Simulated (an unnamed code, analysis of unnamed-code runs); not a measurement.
**Migration in LaSF (P4/nmm): V_S hop (4.1 Å), charge 0**

Wanted: path and barrier of a jump of S in LaSF (P4/nmm) at charge 0. The case: V_S hop (4.1 Å), in a cell of 48 host atoms with 1 S taken out.

Main program and level: unnamed code; plane-wave PAW DFT, r2SCAN; nudged elastic band between two relaxed defect structures.

Report form: the programs' logs are mostly left out.

## 1. Starting point

The cell holds 47 atoms: 16 La, 15 S and 16 F. Cell: a = 8.109 Å, b = 8.109 Å, c = 13.942 Å, α = 90.0°, β = 90.0°, γ = 90.0°. It derives from LaSF (space group P4/nmm). Nearest the centre at fractional (0.750, 0.250, 0.674): S10 at 2.03 Å, La32 at 2.19 Å, La43 at 2.19 Å, F34 at 2.43 Å, S33 at 2.93 Å, S44 at 2.93 Å, La31 at 3.57 Å, La7 at 3.57 Å.

The cell's shortest repeat is 8.1 Å.

## 2. Relaxation of the start point, charge 0

A barrier is counted from a minimum, so both ends are relaxed first. Small random displacements break the symmetry of the ideal sites, so that the defect can distort if it gains by it.

File q0.start/input.yaml:

```yaml
crystal:
  lattice:
    - [8.10939414, 0.0, 0.0]
    - [0.0, 8.10939414, 0.0]
    - [0.0, 0.0, 13.94175398]
  atoms:
    - { symbol: La, position: [0.0, 0.25, 0.3850221] }
    - { symbol: La, position: [0.25, 0.0, 0.1149779] }
    - { symbol: S, position: [0.25, 0.0, 0.32582504] }
    - { symbol: S, position: [0.0, 0.25, 0.17417496] }
    - { symbol: F, position: [0.25, 0.25, 0.0] }
    - { symbol: F, position: [0.0, 0.0, 0.0] }
    - { symbol: La, position: [0.0, 0.25, 0.8850221] }
    - { symbol: La, position: [0.25, 0.0, 0.6149779] }
[... 35 atom lines left out ...]
    - { symbol: S, position: [0.75, 0.5, 0.82582504] }
    - { symbol: S, position: [0.5, 0.75, 0.67417496] }
    - { symbol: F, position: [0.75, 0.75, 0.5] }
    - { symbol: F, position: [0.5, 0.5, 0.5] }
basis:
  ecutwfc: 500
  xc_grid: 2
hamiltonian:
  xc: r2scan
kpoints:
  mp_grid: { grid: [1, 1, 1] }
scf:
  occupations: { method: fixed }
  max_iter: 100
output:
  forces: true
relax:
  f_tol: 0.02
  max_steps: 70
  random_displacement: { amplitude: 0.03, seed: 1322 }
```

Command:

```sh
$ dft run input.yaml --threads 8 --pin off --max-ram 14131MiB --backend cpu --events-out ev --progress --plain --runs-dir out
```

Wall time 88 s (8 threads of Arm Neoverse N1, shared host); peak memory 1.4 GiB.

Residual by cycle:

cycle, log10 residual and a bar from the least value:
```
        1        0.3 #############################
       10       -0.4 ############
       19       -0.4 ############
       28       -0.9 
       37        0.4 ##############################
       46       -0.3 ##############
       55       -0.3 #############
       64       -0.3 #############
       73       -0.4 ###########
       82       -0.6 ######
       91       -0.3 ##############
      100       -0.5 ##########
```

After 100 cycles the residual stands at 0.35, against 0.47 at cycle 51 and a least value of 0.054. The cap of 100 cycles in the input ended the loop.

The program's message: “Error: did not converge after 100 iterations: dr2 = 3.52e-1 (threshold 1.00e-5), under the density mixer `msr1`, which `scf.mixing.algorithm: auto` chose by the deck's other keys (type `scf.mixing.alg …”

## 3. Relaxation of the start point, charge 0

A barrier is counted from a minimum, so both ends are relaxed first. Small random displacements break the symmetry of the ideal sites, so that the defect can distort if it gains by it. A width of 0.01 eV lets levels that lie close at the Fermi energy share an electron.

File q0.start_smeared/input.yaml:

```yaml
crystal:
  lattice:
    - [8.10939414, 0.0, 0.0]
    - [0.0, 8.10939414, 0.0]
    - [0.0, 0.0, 13.94175398]
  atoms:
    - { symbol: La, position: [0.0, 0.25, 0.3850221] }
    - { symbol: La, position: [0.25, 0.0, 0.1149779] }
[... 4 atom lines left out ...]
    - { symbol: La, position: [0.0, 0.25, 0.8850221] }
[... 2 atom lines left out ...]
    - { symbol: S, position: [0.0, 0.25, 0.67417496] }
[... 1 atom line left out ...]
    - { symbol: F, position: [0.0, 0.0, 0.5] }
[... 11 atom lines left out ...]
    - { symbol: F, position: [0.0, 0.5, 0.5] }
[... 6 atom lines left out ...]
    - { symbol: La, position: [0.5, 0.25, 0.8850221] }
    - { symbol: La, position: [0.75, 0.0, 0.6149779] }
    - { symbol: S, position: [0.75, 0.0, 0.82582504] }
    - { symbol: F, position: [0.75, 0.25, 0.5] }
    - { symbol: F, position: [0.5, 0.0, 0.5] }
[... 7 atom lines left out ...]
    - { symbol: La, position: [0.75, 0.5, 0.6149779] }
    - { symbol: S, position: [0.75, 0.5, 0.82582504] }
[... 2 atom lines left out ...]
    - { symbol: F, position: [0.5, 0.5, 0.5] }
basis:
  ecutwfc: 500
  xc_grid: 2
hamiltonian:
  xc: r2scan
kpoints:
  mp_grid: { grid: [1, 1, 1] }
scf:
  occupations: { method: fermi_dirac, width: 0.01 }
  max_iter: 100
output:
  forces: true
relax:
  f_tol: 0.02
  max_steps: 70
  random_displacement: { amplitude: 0.03, seed: 1322 }
```

It took 2.2 min on 8 threads; peak memory 1.5 GiB; 13 min of CPU time.

Step by step:

```csv
step,energy less that of the first step (eV),largest force component (eV/Å)
1,0.0000,0.6910
2,-0.5323,0.6884
3,-0.8856,0.3447
4,-0.9271,0.4098
5,-0.9372,0.3406
6,-0.9676,0.2097
7,-0.9772,0.0216
8,-0.9772,0.0217
9,-0.9776,0.0035
```

The atoms that moved most (Å, from the sites as typed, ahead of the random displacement, the mean shift of all atoms taken out):

```csv
atom,dx,dy,dz,length
F47,0.000,-0.144,0.225,0.267
F35,0.000,0.144,0.225,0.267
F34,-0.142,0.000,0.224,0.265
F11,0.142,0.000,0.224,0.265
La31,0.000,0.000,0.230,0.230
S44,-0.096,-0.096,-0.097,0.166
S21,0.096,-0.096,-0.097,0.166
S33,-0.095,0.095,-0.097,0.166
```

Neighbours of S10 at the end:

```csv
atom,distance (Å)
La7,2.923
La43,2.990
La20,2.990
La8,2.990
La32,2.990
F34,3.069
F11,3.069
F12,3.144
F24,3.144
```

Numbers from this step:

```
free energy                                                                                       : -126892.8450 eV
largest move from the ideal geometry of this structure, a common shift of the far atoms taken out : 0.2759 Å
```

The relaxation gained 0.978 eV and ended with a largest force component of 0.0035 eV/Å.

## 4. Relaxation of the end point, charge 0

The end point is relaxed in the same cell and settings, so that the two energies compare.

q0.end/input.yaml, as its differences from q0.start_smeared/input.yaml of step 3:

```diff
@@ -11,3 +11,3 @@
 [... 2 atom lines left out ...]
-    - { symbol: S, position: [0.0, 0.25, 0.67417496] }
+    - { symbol: S, position: [-0.5, 0.25, 0.67436] }
 [... 1 atom line left out ...]
```

The job ended after 87 s (8 threads; peak memory 1.5 GiB; 9.2 min of CPU time).

Step by step:

```csv
step,energy less that of the first step (eV),largest force component (eV/Å)
1,0.0000,0.6281
2,-0.4985,0.8749
3,-0.8678,0.5052
4,-0.9438,0.2145
5,-0.9602,0.0817
6,-0.9644,0.0408
7,-0.9647,0.0055
```

The atoms that moved most (Å, from the sites as typed, ahead of the random displacement, the mean shift of all atoms taken out):

```csv
atom,dx,dy,dz,length
F12,0.000,0.147,0.227,0.271
F24,0.000,-0.145,0.224,0.267
F11,-0.142,0.000,0.223,0.264
F34,0.141,0.000,0.222,0.263
La7,0.000,-0.001,0.229,0.229
S33,0.096,0.095,-0.097,0.166
S44,0.096,-0.096,-0.097,0.166
S21,-0.095,-0.096,-0.097,0.166
```

Neighbours of S10 at the end:

```csv
atom,distance (Å)
La31,2.923
La43,2.990
La32,2.990
La20,2.990
La8,2.990
F34,3.069
F11,3.070
F47,3.143
F35,3.144
```

Read from the output:

```yaml
free_energy: -126892.8449 eV
largest_move_from_the_ideal_geometry_of_this_structure_a_common_shift_of_the_far_atoms_taken_out: 0.2797 Å
```

The relaxation gained 0.965 eV and ended with a largest force component of 0.0055 eV/Å. The end lies within 1 meV of the start.

## 5. Nudged elastic band, charge 0

5 movable images are laid between the ends on straight lines. Each image feels the true force across the path and a spring force along it. The highest image is set to climb to the top of the path.

This step: plane-wave PAW DFT, r2SCAN; nudged elastic band between two relaxed defect structures.

File q0.neb/input.yaml:

```yaml
crystal:
  lattice:
    - [8.10939414, 0.0, 0.0]
    - [0.0, 8.10939414, 0.0]
    - [0.0, 0.0, 13.94175398]
  atoms:
    - { symbol: La, position: [-0.00030833, 0.24984059, 0.37980822] }
    - { symbol: La, position: [0.24915733, -0.00068973, 0.11921813] }
    - { symbol: S, position: [0.25120303, 0.00134348, 0.3295609] }
    - { symbol: S, position: [-0.00032133, 0.24984602, 0.17351074] }
    - { symbol: F, position: [0.24548228, 0.24984524, 0.00034314] }
    - { symbol: F, position: [-0.0003212, -0.00197691, -0.00714527] }
    - { symbol: La, position: [-0.00031936, 0.24983757, 0.88162181] }
    - { symbol: La, position: [0.24035254, -0.0094772, 0.61160528] }
    - { symbol: S, position: [0.2614264, 0.01159452, 0.81908557] }
    - { symbol: S, position: [-0.00031796, 0.24985069, 0.67198384] }
    - { symbol: F, position: [0.26719263, 0.24983088, 0.51622497] }
    - { symbol: F, position: [-0.00031237, -0.00261372, 0.50087488] }
    - { symbol: La, position: [-0.00032356, 0.74983581, 0.37630152] }
    - { symbol: La, position: [0.24916426, 0.50035026, 0.11921528] }
    - { symbol: S, position: [0.25121679, 0.4983186, 0.32956503] }
    - { symbol: S, position: [-0.00031689, 0.74984576, 0.17073217] }
    - { symbol: F, position: [0.24787304, 0.74981768, -0.00715162] }
    - { symbol: F, position: [-0.00032106, 0.50165314, -0.00715431] }
    - { symbol: La, position: [-0.00031969, 0.74983297, 0.88462597] }
    - { symbol: La, position: [0.24035683, 0.50916015, 0.61159053] }
    - { symbol: S, position: [0.26145884, 0.48805128, 0.81906769] }
    - { symbol: S, position: [-0.00032285, 0.74984242, 0.67526776] }
    - { symbol: F, position: [0.24728346, 0.74984565, 0.50086384] }
    - { symbol: F, position: [-0.00031101, 0.50230377, 0.50086209] }
    - { symbol: La, position: [0.49968379, 0.2498326, 0.38220191] }
    - { symbol: La, position: [0.75021491, -0.00068969, 0.11921892] }
    - { symbol: S, position: [0.74817651, 0.00134698, 0.32956486] }
    - { symbol: S, position: [0.49968803, 0.24983096, 0.17103109] }
    - { symbol: F, position: [0.75388658, 0.24984595, 0.00033694] }
    - { symbol: F, position: [0.49967604, -0.0043713, 0.00033948] }
    - { symbol: La, position: [0.49968026, 0.24982762, 0.90167717] }
    - { symbol: La, position: [0.75901058, -0.00947599, 0.61160247] }
    - { symbol: S, position: [0.73791732, 0.01159473, 0.81908374] }
    - { symbol: F, position: [0.73217209, 0.24983553, 0.51622676] }
    - { symbol: F, position: [0.49968437, 0.01758733, 0.51630543] }
    - { symbol: La, position: [0.49967809, 0.74984768, 0.37977037] }
    - { symbol: La, position: [0.75020943, 0.50034933, 0.11921539] }
    - { symbol: S, position: [0.74816425, 0.4983173, 0.32956767] }
    - { symbol: S, position: [0.49968513, 0.7498332, 0.17350019] }
    - { symbol: F, position: [0.75149491, 0.74981924, -0.00715266] }
    - { symbol: F, position: [0.49967502, 0.50402832, 0.00033766] }
    - { symbol: La, position: [0.49968027, 0.74982407, 0.88161815] }
    - { symbol: La, position: [0.75900655, 0.50915738, 0.61158959] }
    - { symbol: S, position: [0.73788825, 0.48805565, 0.81906818] }
    - { symbol: S, position: [0.4996811, 0.7498545, 0.67196948] }
    - { symbol: F, position: [0.75208413, 0.74984269, 0.50086415] }
    - { symbol: F, position: [0.49968151, 0.48208025, 0.51631243] }
basis:
  ecutwfc: 500
  xc_grid: 2
hamiltonian:
  xc: r2scan
kpoints:
  mp_grid: { grid: [1, 1, 1] }
scf:
  occupations: { method: fermi_dirac, width: 0.01 }
  max_iter: 100
output:
  forces: true
neb:
  images: 5
  f_tol: 0.05
  climbing: true
  initial_path: linear
  max_iterations: 45
  order_check: false
  final_atoms:
    - { symbol: La, position: [-0.00076463, 0.24989919, 0.38220577] }
    - { symbol: La, position: [0.24974342, -0.0006524, 0.11919642] }
[... 4 atom lines left out ...]
    - { symbol: La, position: [-0.00074029, 0.24977573, 0.90166786] }
[... 2 atom lines left out ...]
    - { symbol: S, position: [-0.50071474, 0.24989566, 0.67198142] }
[... 1 atom line left out ...]
    - { symbol: F, position: [-0.00073469, 0.01799179, 0.51648878] }
[... 11 atom lines left out ...]
    - { symbol: F, position: [-0.00073663, 0.48193154, 0.51628215] }
[... 6 atom lines left out ...]
    - { symbol: La, position: [0.49926903, 0.24977585, 0.88162893] }
    - { symbol: La, position: [0.7399158, -0.00943659, 0.61160164] }
    - { symbol: S, position: [0.76103288, 0.01159879, 0.81904751] }
    - { symbol: F, position: [0.76657747, 0.24985299, 0.51610274] }
    - { symbol: F, position: [0.49925248, -0.00260768, 0.50088993] }
[... 7 atom lines left out ...]
    - { symbol: La, position: [0.73993149, 0.50917018, 0.61153974] }
    - { symbol: S, position: [0.76102353, 0.4880412, 0.81907489] }
[... 2 atom lines left out ...]
    - { symbol: F, position: [0.49926267, 0.50229072, 0.50087209] }
```

It took 15 min on 8 threads; peak memory 6 GiB; 75 min of CPU time.

The path, image by image:

```csv
image,path (Å),energy (eV),"S10: x, y, z (Å)"
0,0.000,0.0000,"-0.003, 2.026, 9.369"
1,0.826,0.6396,"-0.564, 2.026, 9.578"
2,1.653,1.9048,"-1.255, 2.026, 9.850"
3,2.479,2.5087,"-2.032, 2.026, 10.015"
4,3.305,1.9050,"-2.808, 2.026, 9.850"
5,4.131,0.6402,"-3.499, 2.026, 9.578"
6,4.957,0.0000,"-4.060, 2.027, 9.369"
```

Read from the output:

```
free energy      : -126890.3363 eV
barrier forward  : 2.509 eV
barrier backward : 2.509 eV
end less start   : 2.88e-5 eV
hop length       : 4.058 Å
```

Track of the atom that was set to move:

```csv
image,x (Å),y (Å),z (Å),nearest neighbour,distance (Å)
0,-0.003,2.026,9.369,La,2.923
1,-0.564,2.026,9.578,La,2.787
2,-1.255,2.026,9.85,La,2.681
3,-2.032,2.026,10.02,La,2.671
4,-2.808,2.026,9.85,La,2.681
5,-3.499,2.026,9.578,La,2.787
6,-4.06,2.027,9.369,La,2.923
```

The band met its tolerance of 0.05 eV/Å after 8 iterations, with image 3 on top (the start counts as 0). S10, which moves farthest between the ends, has 5 La at 2.92 to 2.99 Å and 4 F at 3.07 to 3.14 Å nearest at the start and 4 La at 2.67 to 3.05 Å, 2 S at 2.82 Å and 1 F at 3.01 Å at the top.

## 6. Single point at the start point, r2SCAN, denser k-mesh

Three single points on a mesh of more k-points (start, top, end) test the sampling. The start is shown; top and end are run alike.

This step: plane-wave PAW DFT, r2SCAN; single point of a defect supercell on a structure of the r2SCAN path.

File q0.start.mesh/input.yaml:

```yaml
crystal:
  lattice:
    - [8.10939414, 0.0, 0.0]
    - [0.0, 8.10939414, 0.0]
    - [0.0, 0.0, 13.94175398]
  atoms:
    - { symbol: La, position: [-0.00030833, 0.24984059, 0.37980822] }
    - { symbol: La, position: [0.24915733, -0.00068973, 0.11921813] }
[... 4 atom lines left out ...]
    - { symbol: La, position: [-0.00031936, 0.24983757, 0.88162181] }
[... 2 atom lines left out ...]
    - { symbol: S, position: [-0.00031796, 0.24985069, 0.67198384] }
[... 1 atom line left out ...]
    - { symbol: F, position: [-0.00031237, -0.00261372, 0.50087488] }
[... 11 atom lines left out ...]
    - { symbol: F, position: [-0.00031101, 0.50230377, 0.50086209] }
[... 6 atom lines left out ...]
    - { symbol: La, position: [0.49968026, 0.24982762, 0.90167717] }
    - { symbol: La, position: [0.75901058, -0.00947599, 0.61160247] }
    - { symbol: S, position: [0.73791732, 0.01159473, 0.81908374] }
    - { symbol: F, position: [0.73217209, 0.24983553, 0.51622676] }
    - { symbol: F, position: [0.49968437, 0.01758733, 0.51630543] }
[... 7 atom lines left out ...]
    - { symbol: La, position: [0.75900655, 0.50915738, 0.61158959] }
    - { symbol: S, position: [0.73788825, 0.48805565, 0.81906818] }
[... 2 atom lines left out ...]
    - { symbol: F, position: [0.49968151, 0.48208025, 0.51631243] }
basis:
  ecutwfc: 500
  xc_grid: 2
hamiltonian:
  xc: r2scan
kpoints:
  mp_grid: { grid: [2, 2, 2], shift: [0.5, 0.5, 0.5] }
scf:
  occupations: { method: fermi_dirac, width: 0.01 }
  max_iter: 100
output:
  forces: true
  eigenvalues: true
checkpoint:
  write: "../q0.start.mesh.run"
  compress: false
  write_wavefunctions: false
  write_every: 100000
```

Elapsed: 2.4 min, on 8 threads; peak memory 5.6 GiB; 19 min of CPU time.

Read from the output:

* free energy: -126892.5425 eV
* smearing term TS: 0.01368 eV

## 7. Barrier from single points, r2SCAN, denser k-mesh

Analysis of the runs above: barrier from r2SCAN single points on the r2SCAN path.

It gives:

```
barrier forward  : 2.776 eV
barrier backward : 2.776 eV
end less start   : 1.12e-4 eV
```

This gives 2.776 eV against the band's 2.509 eV (backward 2.776 against 2.509 eV), so the sampling matters here.

(Continued in part 2 of 2.)

[Logs are printed without paths, hosts, clocks, repeated set-up lines and the standing remarks that a program may print on its own settings, such as how far it seeks lower states.]

[Hosts, paths, dates, database ids (printed as entryN), source tags and the programs' standing remarks are cut or masked in the printed files.]
